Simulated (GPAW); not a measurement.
Consider AgI (Fm-3m).

```xyz
2
Lattice="0.0000 3.0335 3.0335 3.0335 0.0000 3.0335 3.0335 3.0335 0.0000" Properties=species:S:1:pos:R:3 pbc="T T T"
I     3.0335    3.0335    3.0335
Ag    0.0000    0.0000    0.0000
```

Absorber: atom 1, with 6 Ag at 3.03 Å (octahedral, site symmetry m-3m). Method: GPAW, LDA, full core hole (charged cell), 8-atom cell with 6.1 Å between holes, 3×3×3 k points, dipole transitions, Gaussian full width 10.6 eV.

**Question.** Predict the near-edge structure at the I K edge.

Main maxima up to 28 eV above the zero (height): 7.4 eV (1.10) and 24.2 eV (1.32). A K edge sees empty p states on the absorber. 

The I K spectrum (energy from the lowest empty level; intensity scaled to a mean of 1 over the first 20 eV):

```
E (eV)  intensity
  -2.0       0.29
  -1.4       0.35
  -0.8       0.41
  -0.2       0.48
   0.4       0.55
   1.0       0.62
   1.6       0.69
   2.2       0.76
   2.8       0.83
   3.4       0.89
   4.0       0.95
   4.6       1.00
   5.2       1.04
   5.8       1.07
   6.4       1.09
   7.0       1.10
   7.6       1.10
   8.2       1.09
   8.8       1.08
   9.4       1.07
  10.0       1.05
  10.6       1.04
  11.2       1.02
  11.8       1.01
  12.4       1.00
  13.0       1.00
  13.6       1.00
  14.2       1.01
  14.8       1.02
  15.4       1.03
  16.0       1.05
  16.6       1.07
  17.2       1.10
  17.8       1.13
  18.4       1.15
  19.0       1.18
  19.6       1.21
  20.2       1.23
  20.8       1.25
  21.4       1.27
  22.0       1.29
  22.6       1.31
  23.2       1.31
  23.8       1.32
  24.4       1.32
  25.0       1.32
  25.6       1.31
  26.2       1.30
  26.8       1.29
  27.4       1.27
  28.0       1.26
  28.6       1.24
  29.2       1.23
  29.8       1.21
  30.4       1.19
  31.0       1.17
  31.6       1.15
```

The script folds with a Gaussian, whereas the core hole's own line is a Lorentzian, so the onset is too steep and the first peak too high. The holes are only 6.1 Å apart, so the shape is probably not converged with cell size; no larger cell was run here. Lifetime broadening is put in by hand, and intensities beyond about 20 eV depend on it and on the partial waves. The structure is a published determination, not relaxed.

Run times and hardware (GPAW, LDA, AgI, cutoff 430 eV), all on 4 MPI ranks of Intel Xeon Platinum 8375C at 2.90GHz (Ice Lake), shared host:

| run | atoms | k-mesh | spectrum's k-mesh | empty bands | core hole | wall time |
| --- | --- | --- | --- | --- | --- | --- |
| SCF | 2 | 7×7×7 | – | – | – | 5.1 s |
| core-level spectrum | 8 | 3×3×3 | 3×3×3 | 136 | FCH | 19 s |

[Banner, clock and machine lines of the logs are left out without a mark of their own.]

[Logs are printed without paths, hosts, clocks, repeated set-up lines and the standing remarks that a program may print on its own settings, such as how far it seeks lower states.]

[Hosts, paths, dates, database ids (printed as entryN), source tags and the programs' standing remarks are cut or masked in the printed files.]

[Lists of maxima count a maximum above −3 eV only where it reaches 4 % of the highest in the window and stands out from its surroundings by 2 % of it (1.5 % where it reaches 55 %); shoulders and weaker maxima are passed over, and of the rest the first, up to two pre-edge ones and the few strongest are named.]
